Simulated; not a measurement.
# Bi2Te3 (Tellurobismuthite): the dielectric response by several routes

How strongly does Bi2Te3 (Tellurobismuthite) screen? Routes: perturbation theory and the RPA step of G0W0.

Calculated with an electronic-structure code; linear response on PBE, plane waves, PAW.

## 1. Starting point

Symmetry: R-3m, No. 166, trigonal system. The conventional cell has a = 4.386 Å, b = 4.386 Å, c = 30.497 Å, α = 90.00°, β = 90.00°, γ = 120.00°. Bi has 6 Te at 3.07 to 3.25 Å nearest. Nearest to Te lie 6 Bi at 3.25 Å. Nearest to Te lie 3 Bi at 3.07 Å. Farther neighbours and most contacts between anions are not listed.

Structure file:

```cif
data_structure
_symmetry_space_group_name_H-M 'R-3m:H'
_symmetry_Int_Tables_number 166
_cell_length_a 4.3860
_cell_length_b 4.3860
_cell_length_c 30.4970
_cell_angle_alpha 90.000
_cell_angle_beta 90.000
_cell_angle_gamma 120.000
_cell_volume 508.07
loop_
_atom_site_label
_atom_site_type_symbol
_atom_site_symmetry_multiplicity
_atom_site_Wyckoff_symbol
_atom_site_fract_x
_atom_site_fract_y
_atom_site_fract_z
_atom_site_occupancy
Bi1 Bi 6 c 0.66667 0.33333 0.73333 1
Te1 Te 3 a 0.00000 0.00000 0.00000 1
Te2 Te 6 c 0.33333 0.66667 0.87617 1
```

The cell and positions come from the Crystallography Open Database and are kept as given unless a step says otherwise. Spin-orbit coupling is left out unless a step names it. The default PAW set here is soft_2. Its files were made with PBE.

## 2. Response to a homogeneous field

ε∞ sets how strongly the crystal screens. Perturbation theory gives it with local fields and without a sum over empty bands.

This step: dielectric response by perturbation theory, PBE, plane waves, PAW.

Input file input.yaml:

```yaml
crystal:
  lattice:
    - [2.193, 1.2661291403, 10.1656666667]
    - [-2.193, 1.2661291403, 10.1656666667]
    - [0.0, -2.5322582807, 10.1656666667]
  atoms:
    - { symbol: Bi, position: [0.4, 0.4, 0.4] }
    - { symbol: Bi, position: [0.6, 0.6, 0.6] }
    - { symbol: Te, position: [0.0, 0.0, 0.0] }
    - { symbol: Te, position: [0.2095, 0.2095, 0.2095] }
    - { symbol: Te, position: [0.7905, 0.7905, 0.7905] }
kpoints:
  mp_grid: { grid: [6, 6, 6] }
hamiltonian:
  xc: pbe
scf:
  occupations: { method: fixed }
dielectric: {}
```

On the command line:

```sh
> dft run input.yaml --threads 3 --pin off --max-ram 64512MiB --backend cuda --events-out ev --progress --plain --runs-dir out --devices 1 --max-vram 24GiB  # rebuilt from the run's record
```

Numbers of over 12 decimals in the logs are rounded to 6 here.

Output:

```text
GPUs: using 1 of 1 available (devices: 1).
Engine: dft, x86_64-unknown-linux-gnu
Pseudopotentials: kind: paw
Pseudopotential: Bi, paw, valence charge 15, recommended cutoff 420 eV (normal), Bi.paw
Pseudopotential: Te, paw, valence charge 16, recommended cutoff 420 eV (normal), Te.paw
Functional definition: PBE
  parameter kappa = 0.804
  parameter beta = 0.066725
  exchange = pbe_x(kappa = kappa, mu = beta*pi^2/3)
  correlation = pbe_c(beta = beta)
device memory: the entry about to start is reckoned to put 8.3 GiB on a device that reports 66.1 GiB free (of which the cap on the GPU budget leaves the run 24.0 GiB)
GPU FFT provider: cuFFT
GPU libraries: cuBLAS 13.8.2, cuFFT 12.4.0, cuSOLVER 12.3.4
Crystal: 5 atoms, lattice volume = 169.357 Å³
Basis set: ecut = 420 eV, 3345 PW (Γ), exchange–correlation on 144×144×144 points (8 copies of the dense FFT grid, shifted against one another)
Bands: 47, of which v1, the nominal top of the filled ones, is band 39 counted from 1 (38 counted from 0)
Symmetry: 12 space group operations
k-points: 68 of 216 (irreducible under 2 space group operations, time reversal used)
Non-local potential: Bi, projectors of the file, l = 0: 2, l = 1: 2, l = 2: 2, l = 3: 2
Non-local potential: Te, projectors of the file, l = 0: 2, l = 1: 2, l = 2: 2, l = 3: 2
PAW form: soft (Blöchl's): semilocal exchange-correlation on the pseudo side does not see the compensation charge
PAW one-centre angular grid: Bi, 590 points (default); XC on 64 Gauss nodes
PAW one-centre angular grid: Te, 590 points (default); XC on 64 Gauss nodes
Initial density: superposition of atomic densities (neutral atoms: chi_scale 0, normalization atom), corrected by the library's trained network
Initial wavefunctions: pseudopotential atomic-orbital guess
GPU buffer pool allocated for 373248 grid points (all kernels)
GPU transforms: local potential and band sums: pruned to the plane-wave sphere, on 72×72×72
Functional: x = pbe(κ = 0.804, μ = 0.219515), c = pbe(β = 0.066725)
SCF iter   1: F=—  HF=-45734.110078 eV  |F-HF|=—  |Δ(HF+E_count)|=         —  Δρ=9.79e-4  dr2=2.37e-3  ethr=1.77e-3  ⟨swp⟩=5.0  Hψ=10971  notcnv=0  defer=383
preconditioner: auto → Resta (q_TF=auto, 2.398 Å⁻¹)  ε∞=4.2  [insulator: Δε(μ)=0.295 eV  Ē_g=8.427 eV  n_scr=42 (ndim 8)  ℏωp=15.1 eV  f_vac=0.015  ε∞_Penn≈4.2]
SCF iter   2: F=—  HF=-45734.108001 eV  |F-HF|=—  |Δ(HF+E_count)|=   2.08e-3  Δρ=5.14e-4  dr2=5.72e-4  ethr=3.04e-6  ⟨swp⟩=3.0  Hψ=6784  notcnv=0  defer=404
SCF iter   3: F=—  HF=-45734.108341 eV  |F-HF|=—  |Δ(HF+E_count)|=   3.40e-4  Δρ=2.28e-4  dr2=2.58e-4  ethr=7.33e-7  ⟨swp⟩=2.2  Hψ=5119  notcnv=0  defer=404
SCF iter   4: F=—  HF=-45734.108482 eV  |F-HF|=—  |Δ(HF+E_count)|=   1.41e-4  Δρ=9.16e-5  dr2=2.02e-5  ethr=3.31e-7  ⟨swp⟩=1.9  Hψ=3496  notcnv=0  defer=375
SCF iter   5: F=—  HF=-45734.108229 eV  |F-HF|=—  |Δ(HF+E_count)|=   2.53e-4  Δρ=3.78e-5  dr2=3.23e-6  ethr=2.59e-8  ⟨swp⟩=2.0  Hψ=4058  notcnv=0  defer=301
SCF iter   6: F=—  HF=-45734.108669 eV  |F-HF|=—  |Δ(HF+E_count)|=   4.40e-4  Δρ=9.79e-6  dr2=1.94e-7  ethr=4.14e-9  ⟨swp⟩=3.0  Hψ=5758  notcnv=0  defer=239
SCF iter   7: F=—  HF=-45734.108669 eV  |F-HF|=—  |Δ(HF+E_count)|=   2.78e-7  Δρ=2.39e-6  dr2=1.81e-8  ethr=2.49e-10  ⟨swp⟩=2.0  Hψ=4058  notcnv=0  defer=239
SCF iter   8: F=—  HF=-45734.108669 eV  |F-HF|=—  |Δ(HF+E_count)|=   1.39e-8  Δρ=7.94e-7  dr2=1.31e-9  ethr=2.32e-11  ⟨swp⟩=2.8  Hψ=4823  notcnv=0  defer=239
SCF iter   9: F=-45734.108669 eV  HF=-45734.108669 eV  |F-HF|=0.00e0  |Δ(HF+E_count)|=   1.94e-9  Δρ=2.38e-7  dr2=8.46e-11  ethr=1.00e-12  ⟨swp⟩=11.1  Hψ=16684  notcnv=0
SCF 1 converged in 9 iterations: F = -45734.108669 eV  dr2 = 8.46e-11
  greatest PAW one-centre occupation: 0.998 electrons in one spin orbital (limit 2), on the Te atom at site 3 (counted from 0), in its partial waves of l = 2
the response reads at least the filled bands of the reference SCF and the lowest empty band at each k-point, and that SCF's band table does not vouch for those bands. The notice of the band table in this run's record says why
device memory: the entry about to start is reckoned to put 1.3 GiB on a device that reports 66.0 GiB free (of which the cap on the GPU budget leaves the run 23.8 GiB)
NSCF: frozen V_eff on 1 k-points
device memory: the entry about to start is reckoned to put 1.3 GiB on a device that reports 65.9 GiB free (of which the cap on the GPU budget leaves the run 23.8 GiB)
NSCF: frozen V_eff on 1 k-points
device memory: the entry about to start is reckoned to put 1.3 GiB on a device that reports 65.9 GiB free (of which the cap on the GPU budget leaves the run 23.8 GiB)
NSCF: frozen V_eff on 1 k-points
device memory: the entry about to start is reckoned to put 1.3 GiB on a device that reports 65.9 GiB free (of which the cap on the GPU budget leaves the run 23.8 GiB)
NSCF: frozen V_eff on 1 k-points
device memory: the entry about to start is reckoned to put 1.3 GiB on a device that reports 65.9 GiB free (of which the cap on the GPU budget leaves the run 23.8 GiB)
NSCF: frozen V_eff on 1 k-points
device memory: the entry about to start is reckoned to put 0.1 GiB (of the 0.4 GiB reckoned in all, the device holds 0.3 GiB already) on a device that reports 65.9 GiB free (of which the cap on the GPU budget leaves the run 23.8 GiB)
device memory: the entry about to start is reckoned to put 5.2 GiB (of the 5.5 GiB reckoned in all, the device holds 0.3 GiB already) on a device that reports 65.8 GiB free (of which the cap on the GPU budget leaves the run 23.8 GiB)
DFPT response loops at Γ: preconditioner auto → Resta (q_TF=auto, 2.398 Å⁻¹)  ε∞=14.3 (no band partly filled); β = 1.00, the filter's whole step (`scf.mixing.beta` (0.50) is not read by the response loops at its default; to damp them type it under 1.00, their step now; it binds the ground state too); Broyden in place of MSR1
── the response to a field inside a basis, on 12×12×12 k-points: an SCF that follows is theirs, and a resumed run solves both again ──
device memory: the entry about to start is reckoned to put 1.7 GiB on a device that reports 65.6 GiB free (of which the cap on the GPU budget leaves the run 23.8 GiB)
GPU FFT provider: cuFFT
GPU libraries: cuBLAS 13.8.2, cuFFT 12.4.0, cuSOLVER 12.3.4
Bands: 40, of which v1, the nominal top of the filled ones, is band 39 counted from 1 (38 counted from 0)
k-points: 182
Initial density: handed on by an earlier stage of this run
Initial wavefunctions: pseudopotential atomic-orbital guess (no wavefunctions were taken with the density)
GPU buffer pool allocated for 373248 grid points (all kernels)
GPU transforms: band sums: pruned to the plane-wave sphere, on 72×72×72
Eigensolver: Dense (182 Hₖ)
SCF iter   1: F=—  HF=-45733.964868 eV  |F-HF|=—  |Δ(HF+E_count)|=         —  Δρ=2.53e-4  dr2=1.61e-4  ethr=1.00e-1
preconditioner: auto → Resta (q_TF=auto, 2.398 Å⁻¹)  ε∞=6.2  [insulator: Δε(μ)=0.295 eV  Ē_g=6.590 eV  n_scr=42 (ndim 8)  ℏωp=15.1 eV  f_vac=0.015  ε∞_Penn≈6.2]
SCF iter   2: F=—  HF=-45733.964856 eV  |F-HF|=—  |Δ(HF+E_count)|=   1.19e-5  Δρ=1.36e-4  dr2=3.77e-5  ethr=2.06e-7
SCF iter   3: F=—  HF=-45733.964856 eV  |F-HF|=—  |Δ(HF+E_count)|=   2.73e-7  Δρ=4.15e-5  dr2=9.24e-6  ethr=4.84e-8
SCF iter   4: F=—  HF=-45733.964855 eV  |F-HF|=—  |Δ(HF+E_count)|=   3.49e-7  Δρ=1.37e-5  dr2=5.53e-7  ethr=1.18e-8
SCF iter   5: F=-45733.964856 eV  HF=-45733.964856 eV  |F-HF|=1.93e-8  |Δ(HF+E_count)|=   2.13e-7  Δρ=4.08e-6  dr2=4.53e-8  ethr=7.09e-10
SCF 1 converged in 5 iterations: F = -45733.964856 eV  dr2 = 4.53e-8
  greatest PAW one-centre occupation: 0.998 electrons in one spin orbital (limit 2), on the Te atom at site 4 (counted from 0), in its partial waves of l = 2
device memory: the entry about to start is reckoned to put 0.1 GiB (of the 0.8 GiB reckoned in all, the device holds 0.7 GiB already) on a device that reports 64.6 GiB free (of which the cap on the GPU budget leaves the run 23.2 GiB)
device memory: the entry about to start is reckoned to put 10.5 GiB on a device that reports 64.7 GiB free (of which the cap on the GPU budget leaves the run 23.1 GiB)
DFPT response loops at Γ: preconditioner auto → Resta (q_TF=auto, 2.398 Å⁻¹)  ε∞=14.4 (no band partly filled); β = 1.00, the filter's whole step (`scf.mixing.beta` (0.50) is not read by the response loops at its default; to damp them type it under 1.00, their step now; it binds the ground state too); Broyden in place of MSR1
SCF converged after 9 iterations
Free energy (F): -45734.108669 eV
Harris-Foulkes:  -45734.108669 eV  (|F-HF|=0.00e0)
Internal energy: -45734.108669 eV  (E = F + TS)
E sigma→0 (E₀):  -45734.108669 eV
Fermi energy:    9.317625 eV
--- Per-component energies (eV) ---
  E_band       = -991.203247
  E_kinetic    = 1144.356829
  E_local      = -6864.286473  (includes V_loc(G=0)·N_el)
  E_nonlocal   = 191.558734
  E_hartree    = 3425.224088
  E_xc         = -676.520989
  E_vxc        = -601.947963  (∫ρ·V_xc dr)
  E_paw        = -35312.415726  (= ΣΔE_a)
  E_vpaw       = -1711.331379  (= ΣTr[D̂ρ^β])
  E_aug_tail   = -0.001460  (compensation charges beyond the density's cutoff)
  E_ewald      = -7642.023672
  E_smearing   = -0.000000  (= −TS)
  E_closure    = -0.000000  (closes the sum)
  Σ components = -45734.108669   (vs F -45734.108669, Δ=0.00e0)
--- Band table (eV; the first three rows and the last of 68) ---
  k-point 0: bands = [... 35 lower, 7.6100, 8.4485, 8.4485, 9.3176, 9.6096, 9.9687, 9.9687, 11.2879, ... 4 higher]
  k-point 1: bands = [... 35 lower, 7.8743, 8.2304, 8.3334, 8.7676, 10.4825, 10.6847, 10.8197, 11.3400, ... 4 higher]
  k-point 2: bands = [... 35 lower, 6.7631, 7.9078, 8.3819, 8.7047, 10.1797, 10.5792, 11.1348, 12.0572, ... 4 higher]
  k-point 67: bands = [... 35 lower, 7.9047, 8.1573, 8.1573, 8.8751, 10.1606, 10.4508, 10.4508, 10.9608, ... 4 higher]
--- Dielectric response (ions clamped): 3 representative field directions + reference, inside a basis on a mesh of 1728 k-points (Σ response iterations 18) ---
  ε∞ (high-frequency dielectric tensor):
       41.743277     0.000000    -0.000000
        0.000000    41.743277     0.000000
       -0.000000     0.000000    33.581766
  Born effective charges Z* (e; rows j = field, columns β = displacement):
    site 0:
         7.86066    0.00000   -0.00000
         0.00000    7.86066    0.00000
        -0.00000    0.00000    4.43057
    site 1:
         7.86066    0.00000   -0.00000
         0.00000    7.86066    0.00000
        -0.00000    0.00000    4.43057
    site 2:
        -6.64371   -0.00000    0.00000
        -0.00000   -6.64371   -0.00000
         0.00000   -0.00000   -6.09529
    site 3:
        -4.53880   -0.00000    0.00000
        -0.00000   -4.53880   -0.00000
         0.00000   -0.00000   -1.38293
    site 4:
        -4.53880   -0.00000    0.00000
        -0.00000   -4.53880   -0.00000
         0.00000   -0.00000   -1.38293
  Z* charge neutrality: 2.120e-2 e pre-enforcement
  solved inside a basis spanned on kpoints, on 12×12×12 k-points transformed towards the longest dipole: ε∞ is read to err by 2.5e-1, Z* by 6.8e-2 e (field_mesh: kpoints solves on kpoints); Z* is corrected for what the basis lacks
```

It took 1.9 min on 1 × NVIDIA H100 80GB HBM3 (shared by 3 runs) with 3 threads of AMD EPYC 7R13 (Zen 3), shared host; peak memory 6.4 GiB; 4.3 min of CPU time.

In the SCF lines HF is the Harris–Foulkes energy and dr2 the Hartree energy of the density residual, in eV; the loop may stop once dr2 is under the threshold and the program's other checks hold. Hψ counts applications of the Hamiltonian.

Numbers from this step:

- stated error of ε∞: 0.25

One over ε∞ averages 0.03, well under the quarter of exact exchange in PBE0, which by this rule of thumb may open the gap too far.

High-frequency dielectric tensor:

```
41.74  0.00  0.00
 0.00 41.74  0.00
 0.00  0.00 33.58
```

Born effective charge (e), principal values of the symmetric part by kind of site:

| atom | atoms with these values | low | middle | high | mean |
| --- | --- | --- | --- | --- | --- |
| Bi1 | 2 | 4.43 | 7.86 | 7.86 | 6.72 |
| Te3 | 1 | -6.64 | -6.64 | -6.10 | -6.46 |
| Te4 | 2 | -4.54 | -4.54 | -1.38 | -3.49 |

In full for Te3:

```
-6.64  0.00  0.00
 0.00 -6.64  0.00
 0.00  0.00 -6.10
```

## 3. RPA screening from the G0W0 run

G0W0 replaces the xc potential by the self-energy, built once from these orbitals. Only a window of levels is corrected, while the sums run over the empty bands that the input names.

This step: G0W0 on PBE, plane waves, PAW.

input.yaml, as its differences from that of step 2:

```diff
@@ -12,3 +12,3 @@
 kpoints:
-  mp_grid: { grid: [6, 6, 6] }
+  mp_grid: { grid: [4, 4, 4] }
 hamiltonian:
@@ -17,2 +17,7 @@
   occupations: { method: fixed }
-dielectric: {}
+gw:
+  n_empty_bands: 928
+  ecut_chi: 180.0
+  qp_bands: [v2, c2]
+  qp_kpoints: band_edges
+  screening: { model: contour_deformation }
```

Output:

```text
GPUs: using 1 of 1 available (devices: 1).
[...]
GPU FFT provider: cuFFT
GPU libraries: cuBLAS 13.8.2, cuFFT 12.4.0, cuSOLVER 12.3.4
Crystal: 5 atoms, lattice volume = 169.357 Å³
Basis set: ecut = 420 eV, 3345 PW (Γ)
Bands: 47, of which v1, the nominal top of the filled ones, is band 39 counted from 1 (38 counted from 0)
[... 1 set-up line as in the run before ...]
[...]
k-points: 13 of 64
[...]
2    41     10.3731    -9.9764    -3.1526   -12.9172  0.7566    10.1620    10.1613  root
[...]
12    38      8.1598   -15.2913     1.1918   -13.6238  0.7278     7.6743     7.6842  root
    12    39      8.8749   -14.5522     0.1368   -14.0205  0.7475     8.4717     8.4800  root
    12    40     10.1603   -10.2181    -3.2523   -13.2340  0.7493     9.9247     9.9238  root
    12    41     10.4495   -10.2434    -3.3088   -13.3376  0.7443    10.2354    10.2350  root
[key lines of the parts left out:]
SCF converged after 7 iterations
Free energy (F): -45734.111013 eV
Fermi energy:    9.314846 eV
```

Run time: 88 s. Hardware: 1 × NVIDIA H100 80GB HBM3 (shared by 3 runs) with 3 threads; peak memory 3.8 GiB.

This step gave:

```yaml
bands_summed: 967
rpa_eps_infinity_on_this_mesh_eigenvalues: 47.39, 47.39, 54.40
plane_waves_in_the_screening_matrix: 941
g0w0_gap_on_the_mesh: 0.5140 eV
k_of_the_valence_top: 0, 0, 0
k_of_the_conduction_bottom: 0, 0, 0
starting_gap_on_the_mesh: 0.2971 eV
least_direct_g0w0_gap_on_the_computed_points: 0.5140 eV
```

The gap on the mesh goes from 0.30 eV to 0.51 eV, a correction of +0.22 eV. Between the two edge states, bare exchange in place of the xc potential would open the gap by 3.07 eV, and correlation takes back 2.85 eV.

Mean over the mesh in bins of 0.25 1/Å. Static inverse dielectric function, diagonal against length of q+G:

| length of q+G (Å⁻¹) | static inverse dielectric function, diagonal |
| --- | --- |
| 0.23 | 0.0534 |
| 0.49 | 0.126 |
| 0.79 | 0.217 |
| 1.25 | 0.384 |
| 1.50 | 0.473 |
| 1.76 | 0.552 |
| 2.00 | 0.618 |
| 2.52 | 0.726 |
| 2.75 | 0.765 |
| 3.00 | 0.801 |
| 3.26 | 0.836 |
| 3.75 | 0.893 |
| 4.00 | 0.913 |
| 4.25 | 0.929 |
| 4.50 | 0.941 |
| 5.00 | 0.959 |
| 5.25 | 0.965 |
| 5.50 | 0.971 |
| 5.76 | 0.976 |
| 6.25 | 0.983 |
| 6.50 | 0.986 |
| 6.75 | 0.989 |

## 4. The values together

Times are wall times on 1 × NVIDIA H100 80GB HBM3 (shared by 3 runs) with 3 threads of AMD EPYC 7R13 (Zen 3), shared host, good to a factor of about two.

| method | mesh | ε∞, low | middle | high | mean | time |
| --- | --- | --- | --- | --- | --- | --- |
| perturbation theory (local fields and xc kernel) | 6×6×6 (response on 1728 points) | 33.58 | 41.74 | 41.74 | 39.02 | 1.9 min |
| RPA with local fields, on the GW mesh | 4×4×4 | 47.39 | 47.39 | 54.40 | 49.73 | 88 s |

## 5. Outcome

| Property | Result |
| --- | --- |
| perturbation theory (local fields and xc kernel) | 33.58, 41.74, 41.74 |
| RPA with local fields, on the GW mesh | 47.39, 47.39, 54.40 |

Mean Born effective charge: Bi1 6.72, Te3 -6.46, Te4 -3.49 e. The RPA values on the 4×4×4 mesh average 1.27 times those of perturbation theory (means 49.73 and 39.02, which can hide unlike anisotropies). Without the xc kernel RPA should lie a little lower; it lies higher here. Perturbation theory sums its response on a denser mesh of its own, so the coarser sum of the GW run is the likely cause. Ions are clamped, so the lattice part of the static constant is not in these numbers.

[Paths, hosts, dates, memory and timing lines, banners, echoed tables and standing remarks are left out of the program output.]

[Logs are printed without paths, hosts, clocks, repeated set-up lines and the standing remarks that a program may print on its own settings, such as how far it seeks lower states.]

[Runs of the session that timed out or met a known fault of the program may be left out.]

[Cells called generated may have been cut or substituted from an entry of the Crystallography Open Database or the Materials Project.]

[Hosts, paths, dates, database ids (printed as entryN), source tags and the programs' standing remarks are cut or masked in the printed files.]
